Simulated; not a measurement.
# Inequivalent k-points of a Γ-centred 6×6×4 mesh in trigonal tellurium

A ground-state calculation solves the Kohn–Sham equations once for each inequivalent k-point, so its cost is close to proportional to their number. For trigonal tellurium, space group P3$_1$21 with three atoms in the cell, how many points of a Γ-centred 6×6×4 mesh remain once the point group and time reversal have been used?

| quantity | symbol | value | unit | origin |
| --- | --- | --- | --- | --- |
| divisions along reciprocal vector 1 | $n_1$ | 6 | – | setting of the run |
| divisions along reciprocal vector 2 | $n_2$ | 6 | – | setting of the run |
| divisions along reciprocal vector 3 | $n_3$ | 4 | – | setting of the run |
| order of the point group | $∣P∣$ | 6 | – | from the space group |
| order of the group acting on k (point group with k → −k added) | $∣G∣$ | 12 | – | from the space group |
| mesh points with k ≡ −k | $F(I)$ | 8 | – | 2 for each even division and 1 for each odd one, multiplied |

## A student's solution (contains a mistake)

The mesh has $N = n_1 n_2 n_3 = 6\times 6\times 4 = 144$ points. The point group of P3$_1$21 is 32, with $|P| = 6$ operations. Tellurium has no inversion centre, so $\mathbf k$ and $-\mathbf k$ are different points. A general point has six images, and the rough number of inequivalent points is

$$\frac{N}{|P|} = \frac{144}{6} = 24.0$$

The exact number will be somewhat larger, because points on the rotation axes have fewer images.

## Tutor's comments: k and −k are equivalent without an inversion centre

The division by 6 forgets time reversal. The missing inversion centre means that no operation of the crystal takes a general $\mathbf k$ to $-\mathbf k$, but the energies at the two points are equal all the same. The mistake could have been noticed in the wedge of the zone that the solution implies. It fills one sixth of the zone, and for any general $\mathbf k$ in it, a rotated copy of $-\mathbf k$ lies in the same wedge. The wedge is twice as large as it need be.

## Why the energies repeat

Start from $\hat H\psi_{n\mathbf k} = E_n(\mathbf k)\psi_{n\mathbf k}$ with $\psi_{n\mathbf k}(\mathbf r+\mathbf T) = e^{i\mathbf k\cdot\mathbf T}\psi_{n\mathbf k}(\mathbf r)$ for every lattice vector $\mathbf T$. A space-group operation $S\mathbf r = R\mathbf r + \mathbf t$ leaves $\hat H$ unchanged, so $\varphi(\mathbf r) = \psi_{n\mathbf k}(S^{-1}\mathbf r)$ has the same energy. Since $S^{-1}(\mathbf r+\mathbf T) = S^{-1}\mathbf r + R^{-1}\mathbf T$,

$$\varphi(\mathbf r+\mathbf T) = e^{i\mathbf k\cdot R^{-1}\mathbf T}\varphi(\mathbf r) = e^{i(R\mathbf k)\cdot\mathbf T}\varphi(\mathbf r)$$

Hence $E_n(R\mathbf k) = E_n(\mathbf k)$. The translation $\mathbf t$ has dropped out, and the screw axis acts on $\mathbf k$ as a plain threefold axis.

In a non-magnetic crystal without spin–orbit coupling $\hat H$ is real. Then $\psi^*_{n\mathbf k}$ has the same energy and the phase factor $e^{-i\mathbf k\cdot\mathbf T}$, which gives $E_n(-\mathbf k) = E_n(\mathbf k)$. With spin–orbit coupling, time reversal also flips the spin, and the equality of the energies stands.

The group $G$ acting on $\mathbf k$ is therefore the point group with inversion added, the Laue group $\bar 3m$, of order $|G| = 12$. No point has more than $|G|$ images, so the rough estimate is a lower bound:

$$\frac{N}{|G|} = \frac{144}{12} = 12.0$$

## Counting orbits by fixed points

Let $G_{\mathbf k}$ be the operations that leave $\mathbf k$ in place modulo a reciprocal-lattice vector. The point then has $|G|/|G_{\mathbf k}|$ distinct images, which form its orbit. Count all pairs $(R,\mathbf k)$ with $R\mathbf k\equiv\mathbf k$ in two ways:

$$\sum_R F(R) = \sum_{\mathbf k}|G_{\mathbf k}| = \sum_{\text{orbits}}\frac{|G|}{|G_{\mathbf k}|}\,|G_{\mathbf k}| = |G|\,N_{irr}$$

This is Burnside's lemma, $N_{irr} = \frac{1}{|G|}\sum_R F(R)$.

To find $F(R)$, write $\mathbf k = \kappa_1\mathbf b_1+\kappa_2\mathbf b_2+\kappa_3\mathbf b_3$, where $\kappa_1,\kappa_2$ are multiples of 1/6 and $\kappa_3$ of 1/4. The cell vectors $\mathbf a_1$ and $\mathbf a_2$ enclose 120°, and the twofold axes lie along $\mathbf a_1$ and its equivalents. One operation of each kind suffices, as the others of that kind fix equally many points. All congruences are modulo 1.

- **Identity:** every point is fixed, 144.
- **Mirror**, $(-\kappa_1,\ \kappa_1+\kappa_2,\ \kappa_3)$: $\kappa_1\equiv 0$, the rest free; $6\times4 = 24$.
- **Threefold rotation**, $(\kappa_2,\ -\kappa_1-\kappa_2,\ \kappa_3)$: $\kappa_1\equiv\kappa_2$ and $3\kappa_1\equiv 0$; $3\times4 = 12$.
- **Twofold rotation**, $(\kappa_1,\ -\kappa_1-\kappa_2,\ -\kappa_3)$: $\kappa_1\equiv-2\kappa_2$ and $2\kappa_3\equiv0$; $6\times2 = 12$.
- **Inversion:** $2\kappa_i\equiv 0$ for each component; $2\times2\times2 = 8$.
- **Threefold rotoinversion**, $(-\kappa_2,\ \kappa_1+\kappa_2,\ -\kappa_3)$: $\kappa_1\equiv\kappa_2\equiv0$ and $2\kappa_3\equiv0$; 2.

operations of G on this mesh, gathered by kind and by the number of mesh points that each leaves in place (from the rotation matrices in the basis of the cell: F counts the solutions of (Rᵀ − 1)k = integer vector on the mesh):

| kind of operation | number of operations | fixed points F of each | product |
| --- | --- | --- | --- |
| identity | 1 | 144 | 144 |
| mirror | 3 | 24 | 72 |
| threefold rotation | 2 | 12 | 24 |
| twofold rotation | 3 | 12 | 36 |
| inversion | 1 | 8 | 8 |
| threefold rotoinversion | 2 | 2 | 4 |

The last column adds up to

$$\sum_R F(R) = 144+72+24+36+8+4 = 288$$

and the exact count is

$$N_{irr} = \frac{288}{12} = 24$$

## What symmetry saves, and what its loss would cost

The saving against the full mesh is $N/N_{irr} = 144/24 = 6.00$, which is a share $\eta = 6.00/12 = 0.50$ of the ideal.

Displacing one atom in a general direction removes the rotations but keeps time reversal. The group is then the identity and $\mathbf k\to-\mathbf k$, and the lemma gives

$$N_{TR} = \frac{N+F(I)}{2} = \frac{144+8}{2} = 76$$

A magnetic order that also breaks time reversal, with no symmetry left, would require all 144 points.

| step | symbol | value | unit |
| --- | --- | --- | --- |
| points in the mesh | $N$ | 144 | – |
| rough estimate | $N/∣G∣$ | 12.0 | – |
| sum of the products | $\sum_R F(R)$ | 288 | – |
| irreducible k-points | $N_{irr}$ | 24 | – |
| saving against the full mesh | $N/N_{irr}$ | 6.00 | – |
| share of the ideal saving that is reached | $\eta$ | 0.50 | – |
| count with time reversal alone | $N_{TR}$ | 76 | – |

## Comparison with the program's reduction

| quantity | this estimate | held against | unit | estimate less reference |
| --- | --- | --- | --- | --- |
| irreducible k-points, against the number that the program reduced the mesh to | 24 | 24 (a) | – | 0 |
| rough estimate, against the same number | 12.0 | 24 (a) | – | −12.0 (−50 %) |

(a) Full calculation: unnamed code, DFT, PBE, plane waves, PAW; PAW set soft_1.

The reference is the number of points to which the program reduced this mesh in a DFT run with the PBE functional. The starting structure came from the Crystallography Open Database. The exact count agrees, as it must if the program applies the same group to the same mesh; the quality of the functional isn't tested.

The rough estimate is too low by half. Of the excess of 144 in the sum over fixed points, the mirrors supply 72, the proper rotations 60, and the inversion and rotoinversions 12. A mirror fixes a whole plane of the mesh, of the order of $N^{2/3}$ points, so its share of $N$ falls only slowly as the mesh is refined. The saving approaches 12 only for dense meshes.

The student's 24.0 coincides with the program's number, so this comparison alone would have seemed to confirm the mistake. But 24.0 could be an exact count under six operations only if every point had six images, and Γ has one. On a dense mesh the coincidence disappears, and division by 6 gives nearly twice the true count.

## What the agreement says of tellurium

The mesh contains general points, such as $(1/6, 1/3, 1/4)$, with twelve distinct images. Any smaller subgroup of $G$ would split their orbits and give more than 24 points. The agreement therefore shows that the program found the full trigonal symmetry in the relaxed structure and used time reversal as well. It cannot tell left-handed from right-handed helical chains, because both have the same Laue group.

Time reversal matters particularly here because the band edges of tellurium lie at or near the zone corner H, $(1/3, 1/3, 1/2)$, which is on this mesh. By the conditions above, every proper rotation leaves H in place, so none leads to the opposite corner $-$H. Only time reversal makes the energies at these two corners equal.

Measured cost of this study's runs, whether or not they are used above (Te, 3 atoms, k-mesh 6×6×4, cutoff 420 eV), all on 1 × NVIDIA H100 80GB HBM3 (shared by up to 6 runs) with 3 threads of AMD EPYC 7R13 (Zen 3), shared host:

| run | level | wall time |
| --- | --- | --- |
| cell relaxation | PBE-D3(BJ) | 11 s |
| SCF and bands | PBE | 7.6 s |
